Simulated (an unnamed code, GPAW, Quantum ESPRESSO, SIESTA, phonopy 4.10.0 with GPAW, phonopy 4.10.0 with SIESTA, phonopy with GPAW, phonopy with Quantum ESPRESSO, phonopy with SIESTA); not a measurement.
# C (Diamond): modes at Γ in several programs, part 2 of 2

Is this structure of C (Diamond) stable at the zone centre, and do the programs agree?

Quantum ESPRESSO 7.5; DFT LDA, scalar-relativistic, plane waves, JTH PAW pseudopotentials (first level; the others are named where they enter).

So far, highest optical zone-centre mode (no LO-TO term) (cm⁻¹): step 5 (from forces to phonons, Quantum ESPRESSO LDA (own cell)) 1325.

## Step 8: Force constants by phonopy, GPAW LDA (own cell)

Level of this step: DFT LDA, scalar-relativistic, plane waves, GPAW PAW setups (phonopy 4.10.0 with GPAW).

phonons.py

```python
import numpy as np
import phonopy

ph = phonopy.load('phonopy_disp.yaml', produce_fc=False, is_nac=False)
f = np.load('forces.npy')
ph.forces = f - f.mean(axis=1, keepdims=True)
ph.produce_force_constants()
ph.symmetrize_force_constants()
ph.run_qpoints([[0, 0, 0]])
print('THz', np.round(ph.qpoints.frequencies[0], 3))
ph.set_irreps([0, 0, 0], degeneracy_tolerance=0.05)
ph.show_irreps()
```

Started as:

```
python phonons.py
```

The log of the run:

```text
THz [-0.    -0.     0.    39.758 39.758 39.758]

-------------------------------
  Irreducible representations
-------------------------------
q-point: [0. 0. 0.]
Point group: m-3m
Point group at q-point: m-3m

Original rotation matrices:

     1         2         3         4         5         6
 --------  --------  --------  --------  --------  --------
  1  0  0   1  1  1   0  1  0   0  0 -1   0  0  1  -1  0  0
  0  1  0   0  0 -1   1  0  0   1  1  1  -1 -1 -1   0 -1  0
  0  0  1  -1  0  0  -1 -1 -1   0 -1  0   1  0  0   1  1  1

     7         8         9        10        11        12
 --------  --------  --------  --------  --------  --------
 -1 -1 -1   0 -1  0   0  0  1  -1  0  0  -1 -1 -1   0 -1  0
  0  0  1  -1  0  0   0  1  0   0  0 -1   1  0  0   1  1  1
  0  1  0   0  0 -1  -1 -1 -1   0 -1  0   0  0  1  -1  0  0

    13        14        15        16        17        18
 --------  --------  --------  --------  --------  --------
  1  0  0   1  1  1   0  1  0   0  0 -1  -1 -1 -1   0 -1  0
 -1 -1 -1   0 -1  0   0  0  1  -1  0  0   0  1  0   0  0 -1
  0  1  0   0  0 -1   1  0  0   1  1  1   1  0  0   1  1  1

    19        20        21        22        23        24
 --------  --------  --------  --------  --------  --------
  0  0  1  -1  0  0   0  1  0   0  0 -1   1  0  0   1  1  1
  1  0  0   1  1  1  -1 -1 -1   0 -1  0   0  0  1  -1  0  0
  0  1  0   0  0 -1   0  0  1  -1  0  0  -1 -1 -1   0 -1  0

    25        26        27        28        29        30
 --------  --------  --------  --------  --------  --------
 -1  0  0  -1 -1 -1   0 -1  0   0  0  1   0  0 -1   1  0  0
  0 -1  0   0  0  1  -1  0  0  -1 -1 -1   1  1  1   0  1  0
  0  0 -1   1  0  0   1  1  1   0  1  0  -1  0  0  -1 -1 -1

    31        32        33        34        35        36
 --------  --------  --------  --------  --------  --------
  1  1  1   0  1  0   0  0 -1   1  0  0   1  1  1   0  1  0
[...]
37        38        39        40        41        42
 --------  --------  --------  --------  --------  --------
[...]
43        44        45        46        47        48
 --------  --------  --------  --------  --------  --------
[...]
Transformation matrix:

-0.500  0.000 -0.500
 0.000  0.500  0.500
 0.500  0.500  0.000

Rotation matrices after transformation matrix:

     E        C4       C4^2       C4       C4^2       C2
 --------  --------  --------  --------  --------  --------
[...]
C4^2       C2        C3        C2        C3        C4
 --------  --------  --------  --------  --------  --------
[...]
C3        C2        C3        C4        C3        C4
 --------  --------  --------  --------  --------  --------
[...]
C3        C2        C3        C2        C3        C4
 --------  --------  --------  --------  --------  --------
[...]
i        S4        sgh       S4        sgh       sgd
 --------  --------  --------  --------  --------  --------
[...]
sgh       sgd       S6        sgd       S6        S4
 --------  --------  --------  --------  --------  --------
[...]
0 -1  0  -1  0  0  -1  0  0   0  1  0   1  0  0   0 -1  0
  0  0  1   0  0  1   0 -1  0  -1  0  0   0  1  0   1  0  0

    S6        sgd       S6        S4        S6        S4
 --------  --------  --------  --------  --------  --------
  0  0  1   0  0  1   0  0  1   0  0  1   0 -1  0  -1  0  0
 -1  0  0   0  1  0   1  0  0   0 -1  0   0  0 -1   0  0 -1
  0  1  0   1  0  0   0 -1  0  -1  0  0  -1  0  0   0  1  0

    S6        sgd       S6        sgd       S6        S4
 --------  --------  --------  --------  --------  --------
  0  1  0   1  0  0   0  1  0   1  0  0   0 -1  0  -1  0  0
  0  0 -1   0  0 -1   0  0  1   0  0  1   0  0  1   0  0  1
  1  0  0   0 -1  0  -1  0  0   0  1  0   1  0  0   0 -1  0

Character table:

  1 (  -0.000): T1u
    ( 3,   0.0) ( 1,   0.0) ( 1, 180.0) ( 1,   0.0) ( 1, 180.0) ( 1, 180.0)
    ( 1, 180.0) ( 1, 180.0) ( 0,   0.0) ( 1, 180.0) ( 0,   0.0) ( 1,   0.0)
    ( 0,   0.0) ( 1, 180.0) ( 0,   0.0) ( 1,   0.0) ( 0,   0.0) ( 1,   0.0)
    ( 0,   0.0) ( 1, 180.0) ( 0,   0.0) ( 1, 180.0) ( 0,   0.0) ( 1,   0.0)
    ( 3, 180.0) ( 1, 180.0) ( 1,   0.0) ( 1, 180.0) ( 1,   0.0) ( 1,   0.0)
    ( 1,   0.0) ( 1,   0.0) ( 0,   0.0) ( 1,   0.0) ( 0,   0.0) ( 1, 180.0)
    ( 0,   0.0) ( 1,   0.0) ( 0,   0.0) ( 1, 180.0) ( 0,   0.0) ( 1, 180.0)
    ( 0,   0.0) ( 1,   0.0) ( 0,   0.0) ( 1,   0.0) ( 0,   0.0) ( 1, 180.0)

  4 (  39.758): T2g
    ( 3,   0.0) ( 1, 180.0) ( 1, 180.0) ( 1, 180.0) ( 1, 180.0) ( 1,   0.0)
    ( 1, 180.0) ( 1,   0.0) ( 0,   0.0) ( 1,   0.0) ( 0,   0.0) ( 1, 180.0)
    ( 0,   0.0) ( 1,   0.0) ( 0,   0.0) ( 1, 180.0) ( 0,   0.0) ( 1, 180.0)
    ( 0,   0.0) ( 1,   0.0) ( 0,   0.0) ( 1,   0.0) ( 0,   0.0) ( 1, 180.0)
    ( 3,   0.0) ( 1, 180.0) ( 1, 180.0) ( 1, 180.0) ( 1, 180.0) ( 1,   0.0)
    ( 1, 180.0) ( 1,   0.0) ( 0,   0.0) ( 1,   0.0) ( 0,   0.0) ( 1, 180.0)
    ( 0,   0.0) ( 1,   0.0) ( 0,   0.0) ( 1, 180.0) ( 0,   0.0) ( 1, 180.0)
    ( 0,   0.0) ( 1,   0.0) ( 0,   0.0) ( 1,   0.0) ( 0,   0.0) ( 1, 180.0)
```

Worked out from the results:

```
highest optical zone-centre mode (no LO-TO term) : 1326 cm⁻¹
lowest optical zone-centre mode                  : 1326 cm⁻¹
```

No LO-TO term; unit eigenvectors of the mass-weighted matrix. Modes at Γ:

```tsv
mode	frequency (cm⁻¹)	symmetry
1	0.0	T1u
2	0.0	T1u
3	0.0	T1u
4	1326.2	T2g
5	1326.2	T2g
6	1326.2	T2g
```

The highest optical mode goes from 1324.6 cm⁻¹ in the first level to 1326.2 cm⁻¹, in a cell 0.1 % larger.

## Step 9: The two compared: Quantum ESPRESSO LDA JTH PAW 50 (own cell) and GPAW LDA 650 (own cell)

Modes are matched by rank at each shared wavevector, so modes of unlike symmetry can be paired where their order differs.

Worked out from the results:

```
root-mean-square difference : 1.55 cm⁻¹
largest difference          : 1.55 cm⁻¹
```

Mode numbers are those of the first run; the acoustic modes at Γ are left out. Frequencies side by side, by row:

```tsv
q (reciprocal lattice)	mode	Quantum ESPRESSO LDA JTH PAW 50 (own cell) (cm⁻¹)	GPAW LDA 650 (own cell) (cm⁻¹)
0 0 0	4	1325	1326
0 0 0	5	1325	1326
0 0 0	6	1325	1326
```

The largest difference on the solved modes is 1.55 cm⁻¹, 0.12 % of the first level's highest frequency.

## Step 10: Relaxing the cell, SIESTA LDA DZP

A level has its own equilibrium cell, which is sought here; levels that aren't relaxed below take the first one's cell. Strictly confined atomic orbitals (DZP) keep the basis small; forces then carry an error of the basis and a ripple from the real-space grid.

This step: DFT LDA, numerical atomic orbitals (DZP), PseudoDojo norm-conserving pseudopotentials converted to PSML (SIESTA 5.4.2).

relax.py

```python
import os
import numpy as np
from ase.io import read, write
from ase.units import Rydberg
from ase.calculators.siesta import Siesta
from ase.calculators.siesta.parameters import Species
from ase.constraints import FixSymmetry
from ase.optimize import BFGS
from ase.filters import FrechetCellFilter

def calculator(label):
    return Siesta(label='siesta', directory=label, command='mpirun -n 2 siesta < PREFIX.fdf > PREFIX.out', xc='PW92', basis_set='DZP',
                  energy_shift=0.02 * Rydberg, mesh_cutoff=800 * Rydberg, spin='non-polarized', pseudo_path=os.path.abspath('pseudo'), symlink_pseudos=True,
                  species=[Species(symbol=e, basis_set='DZP', pseudopotential=e + '.psml') for e in ['C']],
                  fdf_arguments={'kgrid.MonkhorstPack': ['10 0 0 0.0', '0 10 0 0.0', '0 0 10 0.0'], 'SCF.DM.Tolerance': 1e-6, 'MaxSCFIterations': 200, 'SCF.MustConverge': True,
                                 'ElectronicTemperature': '0.01 eV', 'SCF.Mixer.Weight': 0.2, 'SCF.Mixer.History': 8, 'Diag.ParallelOverK': True,
                                 'Grid.CellSampling': ['0.5 0.5 0.0', '0.5 0.0 0.5', '0.0 0.5 0.5']})

atoms = read('POSCAR')
atoms.set_constraint(FixSymmetry(atoms, symprec=1e-3))
atoms.calc = calculator('relax')
opt = BFGS(FrechetCellFilter(atoms), trajectory='relax.traj')
if not opt.run(fmax=0.002, steps=80):
    raise RuntimeError('relaxation not converged')
print('cell', atoms.cell.cellpar().round(4), 'volume per atom', round(atoms.get_volume() / len(atoms), 4))
```

POSCAR

```
C 
 1.0000000000000000
    -1.7646874000000001    0.0000000000000000    1.7646873999999997
     0.0000000000000000    1.7646874000000008    1.7646874000000001
    -1.7646874000000006    1.7646874000000012    0.0000000000000000
 C  
   2
Direct
  0.5000000000000000  0.5000000000000000  0.5000000000000000
  0.2500000000000000  0.2500000000000000  0.2500000000000000
```

Started as:

```
python relax.py
```

The log of the run:

```text
[clock times left out]
Step          Energy          fmax
BFGS:    0     -327.974475        0.288326
BFGS:    1     -327.977384        0.183055
BFGS:    2     -327.979388        0.004733
BFGS:    3     -327.979390        0.000034
cell [ 2.51  2.51  2.51 60.   60.   60.  ] volume per atom 5.5908
```

Relaxation path:

```tsv
step	energy less that of the first step (eV)	largest force (eV/Å)	volume (Å³)
1	0.0000	0.0004	10.99
2	-0.0029	0.0001	11.06
3	-0.0049	0.0001	11.18
4	-0.0049	0.0001	11.18
```

```tsv
conventional cell, symmetrised	before	after	change
a (Å)	3.529	3.550	+0.6 %
b (Å)	3.529	3.550	+0.6 %
c (Å)	3.529	3.550	+0.6 %
volume (Å³/atom)	5.50	5.59	+1.7 %
```

The relaxed structure:

```cif
data_structure
_symmetry_space_group_name_H-M 'P 1'
_symmetry_Int_Tables_number 1
_cell_length_a 2.5100
_cell_length_b 2.5100
_cell_length_c 2.5100
_cell_angle_alpha 60.000
_cell_angle_beta 60.000
_cell_angle_gamma 60.000
_cell_volume 11.18
loop_
_atom_site_label
_atom_site_type_symbol
_atom_site_fract_x
_atom_site_fract_y
_atom_site_fract_z
_atom_site_occupancy
C1 C 0.50000 0.50000 0.50000 1
C2 C 0.25000 0.25000 0.25000 1
```

Worked out from the results:

| Property | Result |
| --- | --- |
| volume per atom | 5.591 Å³ |

Its volume is 1.7 % above that of the first level.

## Step 11: Displaced cells, SIESTA LDA DZP (own cell)

forces.py

```python
import os
import numpy as np
from ase.io import read, write
from ase.units import Rydberg
from ase.calculators.siesta import Siesta
from ase.calculators.siesta.parameters import Species
from glob import glob

def calculator(label):
    return Siesta(label='siesta', directory=label, command='mpirun -n 2 siesta < PREFIX.fdf > PREFIX.out', xc='PW92', basis_set='DZP',
                  energy_shift=0.02 * Rydberg, mesh_cutoff=800 * Rydberg, spin='non-polarized', pseudo_path=os.path.abspath('pseudo'), symlink_pseudos=True,
                  species=[Species(symbol=e, basis_set='DZP', pseudopotential=e + '.psml') for e in ['C']],
                  fdf_arguments={'kgrid.MonkhorstPack': ['10 0 0 0.0', '0 10 0 0.0', '0 0 10 0.0'], 'SCF.DM.Tolerance': 1e-6, 'MaxSCFIterations': 200, 'SCF.MustConverge': True,
                                 'ElectronicTemperature': '0.01 eV', 'SCF.Mixer.Weight': 0.2, 'SCF.Mixer.History': 8, 'Diag.ParallelOverK': True,
                                 'Grid.CellSampling': ['0.5 0.5 0.0', '0.5 0.0 0.5', '0.0 0.5 0.5']})

forces = []
for name in sorted(glob('POSCAR-*')):
    atoms = read(name, format='vasp')
    atoms.calc = calculator(name.replace('POSCAR', 'disp'))
    forces.append(atoms.get_forces())
    print(name, 'energy', round(atoms.get_potential_energy(), 6), 'eV  largest force', round(float(abs(forces[-1]).max()), 5), 'eV/A', flush=True)
np.save('forces.npy', np.array(forces))
```

POSCAR

```
C 
 1.0000000000000000
    -1.7748381999999998    0.0000000000000000    1.7748381999999998
     0.0000000000000000    1.7748381999999996    1.7748381999999998
    -1.7748381999999998    1.7748381999999996    0.0000000000000000
 C  
   2
Direct
  0.5000000000000001  0.4999999999999999  0.4999999999999999
  0.2500000000000001  0.2500000000000000  0.2500000000000000
```

displace.py

```python
import phonopy
from phonopy.interface.calculator import read_crystal_structure, write_supercells_with_displacements

cell, info = read_crystal_structure('POSCAR', interface_mode='vasp')
ph = phonopy.Phonopy(cell, supercell_matrix=[1, 1, 1], primitive_matrix='P')
ph.generate_displacements(distance=0.03)
write_supercells_with_displacements('vasp', ph.supercell, ph.supercells_with_displacements)
ph.save('phonopy_disp.yaml')
print(len(ph.supercells_with_displacements), 'displaced supercells of', len(ph.supercell), 'atoms')
```

Started as:

```
python displace.py
python forces.py
```

The log of the run:

```text
POSCAR-001 energy -327.961522 eV  largest force 0.84279 eV/A
```

Worked out from the results:

| Quantity | Value |
| --- | --- |
| net force left over, by displaced cell | 2.10e-4 eV/Å |

The largest force component is 0.84 eV/Å.

## Step 12: Force constants by phonopy, SIESTA LDA DZP (own cell)

phonons.py is that of step 8.

Started as:

```
python phonons.py
```

The log of the run:

```text
THz [ 0.    0.    0.   40.21 40.21 40.21]

-------------------------------
  Irreducible representations
-------------------------------
q-point: [0. 0. 0.]
Point group: m-3m
Point group at q-point: m-3m

Original rotation matrices:

     1         2         3         4         5         6
 --------  --------  --------  --------  --------  --------
  1  0  0   1  1  1   0  1  0   0  0 -1   0  0  1  -1  0  0
  0  1  0   0  0 -1   1  0  0   1  1  1  -1 -1 -1   0 -1  0
  0  0  1  -1  0  0  -1 -1 -1   0 -1  0   1  0  0   1  1  1

     7         8         9        10        11        12
 --------  --------  --------  --------  --------  --------
[...]
13        14        15        16        17        18
 --------  --------  --------  --------  --------  --------
[...]
37        38        39        40        41        42
[...]
43        44        45        46        47        48
[...]
Transformation matrix:

-0.500  0.000 -0.500
 0.000  0.500  0.500
 0.500  0.500  0.000

Rotation matrices after transformation matrix:

[...]
C4^2       C2        C3        C2        C3        C4
[...]
C3        C2        C3        C4        C3        C4
[...]
C3        C2        C3        C2        C3        C4
[...]
i        S4        sgh       S4        sgh       sgd
[...]
sgh       sgd       S6        sgd       S6        S4
[...]
S6        sgd       S6        S4        S6        S4
 --------  --------  --------  --------  --------  --------
[...]
S6        sgd       S6        sgd       S6        S4
 --------  --------  --------  --------  --------  --------
[...]
0  0 -1   0  0 -1   0  0  1   0  0  1   0  0  1   0  0  1
  1  0  0   0 -1  0  -1  0  0   0  1  0   1  0  0   0 -1  0

Character table:

  1 (  -0.000): T1u
    ( 3,   0.0) ( 1,   0.0) ( 1, 180.0) ( 1,   0.0) ( 1, 180.0) ( 1, 180.0)
    ( 1, 180.0) ( 1, 180.0) ( 0,   0.0) ( 1, 180.0) ( 0,   0.0) ( 1,   0.0)
    ( 0,   0.0) ( 1, 180.0) ( 0,   0.0) ( 1,   0.0) ( 0,   0.0) ( 1,   0.0)
[...]
4 (  40.210): T2g
[...]
( 0,   0.0) ( 1,   0.0) ( 0,   0.0) ( 1, 180.0) ( 0,   0.0) ( 1, 180.0)
    ( 0,   0.0) ( 1,   0.0) ( 0,   0.0) ( 1,   0.0) ( 0,   0.0) ( 1, 180.0)
```

Worked out from the results:

```yaml
highest_optical_zone_centre_mode_no_lo_to_term: 1341 cm⁻¹
lowest_optical_zone_centre_mode: 1341 cm⁻¹
```

No LO-TO term; unit eigenvectors of the mass-weighted matrix. Modes at Γ:

```tsv
mode	frequency (cm⁻¹)	symmetry
1	0.0	T1u
2	0.0	T1u
3	0.0	T1u
4	1341.3	T2g
5	1341.3	T2g
6	1341.3	T2g
```

The highest optical mode goes from 1325 cm⁻¹ in the first level to 1341 cm⁻¹, in a cell 1.7 % larger.

## Step 13: The two compared: Quantum ESPRESSO LDA JTH PAW 50 (own cell) and SIESTA LDA DZP (own cell)

Numbers from this step:

* root-mean-square difference: 16.63 cm⁻¹
* largest difference: 16.63 cm⁻¹

Optical modes, paired by symmetry label. Frequencies side by side, by row:

```tsv
q (reciprocal lattice)	mode	Quantum ESPRESSO LDA JTH PAW 50 (own cell) (cm⁻¹)	SIESTA LDA DZP (own cell) (cm⁻¹)
0 0 0	4	1325	1341
0 0 0	5	1325	1341
0 0 0	6	1325	1341
```

The largest difference on the solved modes is 16.6 cm⁻¹, 1.3 % of the first level's highest frequency, on a mode that goes from 1325 to 1341 cm⁻¹.

## Step 14: All levels side by side

Results are set side by side.

Optical modes at the zone centre, no LO-TO term. Levels:

```tsv
level	volume (Å³/atom)	highest (cm⁻¹)	median (cm⁻¹)	lowest optical (cm⁻¹)	imaginary modes
Quantum ESPRESSO LDA JTH PAW 50 (own cell)	5.495	1325	1325	1325	0
GPAW LDA 650 (own cell)	5.502	1326	1326	1326	0
SIESTA LDA DZP (own cell)	5.591	1341	1341	1341	0
```

The highest mode spans 1324.6 to 1341.3 cm⁻¹ over the rows.

## Step 15: Results

| Item | Value |
| --- | --- |
| space group after relaxation | Fd-3m |
| highest and lowest optical mode, Quantum ESPRESSO LDA JTH PAW 50 (own cell) | 1325 and 1325 cm⁻¹ |
| highest and lowest optical mode, GPAW LDA 650 (own cell) | 1326 and 1326 cm⁻¹ |
| highest and lowest optical mode, SIESTA LDA DZP (own cell) | 1341 and 1341 cm⁻¹ |
| highest optical zone-centre mode (no LO-TO term) (first level) | 1325 cm⁻¹ |

What this shows: With Quantum ESPRESSO LDA the optical modes of C (Diamond) at the zone centre lie at 1325 cm⁻¹, so it is stable at Γ. Each in its own relaxed cell, GPAW LDA 650 misses Quantum ESPRESSO LDA JTH PAW 50 by 0.12 %, and SIESTA LDA DZP, the farthest, misses it by 1.3 % of its highest frequency (root mean square). GPAW LDA 650 (own cell) and SIESTA LDA DZP (own cell) stand 1.1 % apart by the same measure. Where modes are paired by rank, a crossing of modes can hide larger changes than these shares show. No row of the table has an imaginary mode at the zone centre; other wavevectors were not solved. These are harmonic frequencies at zero temperature: anharmonic shifts and linewidths and thermal expansion are left out. The unnamed code's run uses PAW files made for PBE under another functional.

[Host names and launcher messages were left out of these logs when they were recorded.]

[Logs are printed without paths, hosts, clocks, repeated set-up lines and the standing remarks that a program may print on its own settings, such as how far it seeks lower states.]

[Hosts, paths, dates, database ids (printed as entryN), source tags and the programs' standing remarks are cut or masked in the printed files.]
